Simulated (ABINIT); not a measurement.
# InP (F-43m): G0W0 with ABINIT, start to end, part 3 of 3

How does a plane-wave GW calculation on InP (F-43m) run from the first input to the gap?

ABINIT 10.8.3; PBE and many-body steps on it, plane waves. Known limits of the many-body steps: not at the basis limit; mesh may overstate the screening; no spin-orbit coupling; coarse k mesh.

So far. Step 4 (Empty states on the mesh, 4×4×4 mesh, 102 bands): On this mesh the gap is 0.709 eV. Step 5 (Screening, 4×4×4 mesh, 94 bands, screening to 136.1 eV): Local fields lower ε∞ by 5 %. On a Γ-centred mesh this coarse the value itself is usually too large, while a short band sum pulls it down.

The database entry behind the starting cell differs from later determinations by our own check (0.1 to 0.3 % short, probably kX units), so it need not match the best structure at ambient conditions.

**6. Self-energy, 4×4×4 mesh, 94 bands, screening to 136.1 eV**

The self-energy is evaluated for the states that the input lists, and the levels follow from it, in one-shot runs by the linearised quasiparticle equation.

This step: G0W0 on PBE, plane waves, norm-conserving pseudopotentials.

Input file run.abi:

```
acell 3*1.0 Angstrom
rprim 
  0.000000000000 2.930500000000 2.930500000000
  2.930500000000 -0.000000000000 2.930500000000
  2.930500000000 2.930500000000 0.000000000000
ntypat 2
znucl 49 15
natom 2
typat 1 2
xred 
  0.000000000000 0.000000000000 0.000000000000
  0.250000000000 0.250000000000 0.250000000000
pp_dirpath "pseudos"
pseudos "In.upf, P.upf"
ecut 33
ngkpt 4 4 4
nshiftk 1
shiftk 0 0 0
kptopt 1
chksymbreak 0
istwfk *1
occopt 1
irdwfk 1
optdriver 4
nband 94
gwcalctyp 0
ecutsigx 33
symsigma 1
nkptgw 1
kptgw 
  0.0000000000 0.0000000000 0.0000000000
bdgw 
  11 17
ecuteps 5
irdscr 1
ppmodel 1
indata_prefix "in"
outdata_prefix "out"
tmpdata_prefix "tmp"
```

Command:

```sh
OMP_NUM_THREADS=1 mpirun -n 8 abinit run.abi > log
```

Numbers of over 12 decimals in the logs are rounded to 6 here.

What it wrote:

```text
.Version 10.8.3 of ABINIT. v10.8.2 released Aug 2026.

 Symmetries : space group F-4 3 m (#216); Bravais cF (face-center cubic)
[... echo of the input left out ...]
== DATASET  1 ==================================================================
-   mpi_nproc: 8, omp_nthreads: 1 (-1 if OMP is not activated)

--- !DatasetInfo
iteration_state: {dtset: 1, }
dimensions: {natom: 2, nkpt: 8, mband: 94, nsppol: 1, nspinor: 1, nspden: 1, mpw: 3119, }
cutoff_energies: {ecut:  33.0, pawecutdg:  -1.0, }
electrons: {nelect:   2.60000000E+01, charge:   0.00000000E+00, occopt:   1.00000000E+00, tsmear:   1.00000000E-02, }

 SIGMA: Calculation of the GW corrections

 Based on a program developped by R.W. Godby, V. Olevano, G. Onida, and L. Reining.
 Incorporated in ABINIT by V. Olevano, G.-M. Rignanese, and M. Torrent.
.Using double precision arithmetic ; gwpc =  8

[... cell and pseudopotentials left out ...]
--------------------------------------------------------------------------------

 ==== K-mesh for the wavefunctions ====
 Number of points in the irreducible wedge :     8
[... list of points left out ...]
 Together with 24 symmetry operations and time-reversal symmetry
 yields    64 points in the full Brillouin Zone.

 ==== Q-mesh for screening function ====
 Number of points in the irreducible wedge :     8
[... list of points left out ...]
 Together with 24 symmetry operations and time-reversal symmetry
 yields    64 points in the full Brillouin Zone.

 vcoul_init : cutoff-mode = AUXILIARY_FUNCTION
 q-points for optical limit:   1
     1)      0.000010    0.000020    0.000030
 setmesh: FFT mesh size selected  =    45x   45x   45
          total number of points  =        91125

 Number of electrons calculated from density =   26.0000; Expected =   26.0000
 average of density, n =  0.076546
 r_s =    1.4610
 omega_plasma =   26.6880 [eV]

 === KS Band Gaps ===
  >>>> For spin  1
   Minimum direct gap =   0.7091 [eV], located at k-point      :   0.0000  0.0000  0.0000
   Fundamental gap    =   0.7091 [eV], Top of valence bands at :   0.0000  0.0000  0.0000
                                       Bottom of conduction at :   0.0000  0.0000  0.0000
 SIGMA fundamental parameters:
 PLASMON POLE MODEL  1
 number of plane-waves for SigmaX                 3119
 number of plane-waves for SigmaC and W            169
 number of plane-waves for wavefunctions          3119
 number of bands                                    94
 number of independent spin polarizations            1
 number of spinorial components                      1
 number of k-points in IBZ                           8
 number of q-points in IBZ                           8
 number of symmetry operations                      24
 number of k-points in BZ                           64
 number of q-points in BZ                           64
 number of frequencies for dSigma/dE                 9
 frequency step for dSigma/dE [eV]                0.25
 number of omega for Sigma on real axis              0
 max omega for Sigma on real axis  [eV]           0.00
 zcut for avoiding poles [eV]                     0.10

 EPSILON^-1 parameters (SCR file):
 dimension of the eps^-1 matrix on file            169
 dimension of the eps^-1 matrix used               169
 number of plane-waves for wavefunctions          3119
 number of bands                                    94
 number of q-points in IBZ                           8
 number of frequencies                               2
 number of real frequencies                          1
 number of imag frequencies                          1

 matrix elements of self-energy operator (all in [eV])

 Perturbative Calculation

--- !SelfEnergy_ee
iteration_state: {dtset: 1, }
kpoint     : [   0.000,    0.000,    0.000, ]
spin       : 1
KS_gap     :    0.709
QP_gap     :    1.368
Delta_QP_KS:    0.659
data: !SigmaeeData |
     Band     E0 <VxcDFT>   SigX SigC(E0)      Z dSigC/dE  Sig(E)    E-E0       E
       11   4.964 -12.923 -14.819   1.303   0.776  -0.288 -13.384  -0.461   4.504
       12   4.964 -12.923 -14.819   1.303   0.776  -0.288 -13.384  -0.461   4.504
       13   4.964 -12.923 -14.819   1.303   0.776  -0.288 -13.384  -0.461   4.504
       14   5.673 -11.725  -7.716  -3.758   0.791  -0.264 -11.527   0.198   5.872
       15   9.052 -10.790  -6.317  -4.152   0.795  -0.257 -10.535   0.255   9.307
       16   9.052 -10.790  -6.317  -4.152   0.795  -0.257 -10.535   0.255   9.307
       17   9.052 -10.790  -6.317  -4.152   0.795  -0.257 -10.535   0.255   9.307

== END DATASET(S) ==============================================================
================================================================================

 -outvars: echo values of variables after computation  --------
           etotal      0.0000000000E+00
            nband          94
             nkpt           8
          spgroup         216
 [... the other variables as echoed above ...]

 Calculation completed.
```

It took 2.8 s on 8 MPI ranks of INTEL XEON PLATINUM 8581C at 2.30GHz (Emerald Rapids), shared host; peak memory 0.17 GiB; 20 s of CPU time.

Numbers from this step:

```yaml
g0w0_gap_on_the_points_computed: 1.368 eV
starting_gap_on_the_mesh: 0.7091 eV
k_of_the_valence_top: 0, 0, 0
k_of_the_conduction_bottom: 0, 0, 0
z_at_the_valence_top: 0.776
z_at_the_conduction_bottom: 0.791
least_direct_g0w0_gap_on_the_computed_points: 1.368 eV
```

The gap on the mesh goes from 0.71 eV to 1.37 eV, a correction of +0.66 eV.

Limits: finite bands, cutoff and mesh; no spin-orbit coupling; coarse k mesh. v1 is the top filled band, c1 the lowest empty one. The levels before and after the correction (eV, zero at the valence-band top of each column):

```
           conduction bottom  valence top
Kohn-Sham               0.71         0.00
     G0W0               1.37         0.00
```

```
             level  energy (eV)
Kohn-Sham  Γ v3-v1        0.000
Kohn-Sham     Γ c1        0.709
Kohn-Sham  Γ c2-c4        4.087
     G0W0  Γ v3-v1        0.000
     G0W0     Γ c1        1.368
     G0W0  Γ c2-c4        4.803
```

**7. Where the time went**

Times are wall times on 8 MPI ranks of INTEL XEON PLATINUM 8581C at 2.30GHz (Emerald Rapids), shared host, good to a factor of about two.

```
                          step   time  share  memory (GiB)
                  ground state  5.6 s   14 %          0.67
bands along the symmetry lines  6.9 s   17 %           0.6
      empty states on the mesh   15 s   39 %           4.6
                     screening  8.9 s   22 %           1.2
                   self-energy  2.8 s    7 %          0.17
```

**8. Summary of results**

```yaml
pbe_gap: 0.71 eV, direct
g0w0_gap_on_the_mesh: 1.37 eV
gw_settings: 4×4×4 mesh, 94 bands, screening to 136.1 eV, Godby-Needs plasmon pole
known_limits: not at the basis limit; mesh may overstate the screening; no spin-orbit coupling; coarse k mesh
```

What this shows: G0W0 moves the gap on the mesh from 0.71 eV to 1.37 eV (+0.66 eV), with Z of 0.78 and 0.79 at the edges. Local fields lower the RPA ε∞ on this mesh from 46.93 to 44.44; a Γ-centred mesh this coarse tends to raise both, most where the direct gap is narrow, while a short band sum lowers them. Only 1 of the mesh's irreducible points was corrected, so a valley elsewhere could overtake. The dearest step here is «empty states on the mesh». Bands and cutoff are finite, so the gap is not at the basis limit. The miss can reach some tenths of an eV and take either sign; the mesh is an error of its own. In the G0W0 run levels were corrected at 1 k point alone, so a gap called «on the mesh» is the least over those, and an edge elsewhere would be missed. The 4×4×4 mesh is coarse for this cell, which bears on the long-range parts of exchange and screening. The RPA ε∞ on this mesh reaches over 25; with a narrow direct gap a coarse mesh can overstate it, and the correction is then too small. The many-body steps are scalar-relativistic: spin-orbit coupling is not in them.

[Paths, hosts, dates, memory and timing lines, banners, echoed tables and standing remarks are left out of the program output.]

[Logs are printed without paths, hosts, clocks, repeated set-up lines and the standing remarks that a program may print on its own settings, such as how far it seeks lower states.]

[Runs of the session that timed out or met a known fault of the program may be left out.]

[Hosts, paths, dates, database ids (printed as entryN), source tags and the programs' standing remarks are cut or masked in the printed files.]

[G0W0 gaps are taken among the corrected bands and points alone; a level outside them can change the order at an edge.]

[Where the unnamed code stands beside ABINIT at settings called matched, ABINIT's density can come from a denser mesh and the files from another edition; pairs whose starting gaps differed by over 0.03 eV were left out, so agreement reads better than it is.]
